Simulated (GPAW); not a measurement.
# AlAs (F-43m): how ε∞ follows the gap

The empty bands of AlAs (F-43m) are shifted up rigidly by Δ, and ε∞ is computed for each shift.

Cell: a, b, c = 4.003, 4.003, 4.003 Å (primitive vectors), 2 atoms.

Method: GPAW 26.7.0, PBE, RPA, k-mesh 13×13×13, local fields up to 70 eV, Lorentzian half width 0.12 eV.

Launch of the response step: `OMP_NUM_THREADS=1 python df.py`. The series took 3.2 min in all, its band step included, on 1 thread of Arm Neoverse V1, with other jobs on the host.

```tsv
Δ (eV)	ε∞
0.00	8.547
0.25	?
0.50	7.828
0.75	7.523
1.00	7.247
1.50	6.761
2.00	6.351
3.00	5.690
```

With one effective transition at E₀ and fixed dipole strength, ε∞ − 1 = A/(E₀ + Δ), so 1/(ε∞ − 1) is linear in Δ.

Working, on the rows shown:

| x = Δ (eV) | y = 1/(ε∞ − 1) |
| --- | --- |
| 0 | 0.132503 |
| 0.5 | 0.146456 |
| 0.75 | 0.153304 |
| 1 | 0.160077 |
| 1.5 | 0.173581 |
| 2 | 0.186881 |
| 3 | 0.21322 |

Means: x̄ = 1.25, ȳ = 0.16657. Σ(x − x̄)(y − ȳ) = 0.1645, Σ(x − x̄)² = 6.125. Slope = 0.1645 / 6.125 = 0.02687; intercept = ȳ − slope · x̄ = 0.13299. Turned back into ε∞, the line misses the rows shown by at most 0.028.

**Question.** Fill in the last column of the withheld row.

**Answer.** At x = 0.25 the line gives y = 0.13971, that is 8.158. The run gave 8.169, so the interpolation is off by 0.011, 0.4 % of the range in the table.

Refitted with all rows, the slope is 0.02689 and the intercept 0.13293. These give E₀ = intercept/slope = 4.9 eV, far above the least direct gap of 2.06 eV: most of the screening comes from transitions well over the edge. Over the first step ε∞ falls by 18 % per eV. Excitons are left out; PBE gaps are as a rule too small. The values come from a sum over the points of one k-mesh and carry its error, which grows as the direct gap shrinks. Spin-orbit coupling is left out.

[Logs are printed without paths, hosts, clocks, repeated set-up lines and the standing remarks that a program may print on its own settings, such as how far it seeks lower states.]
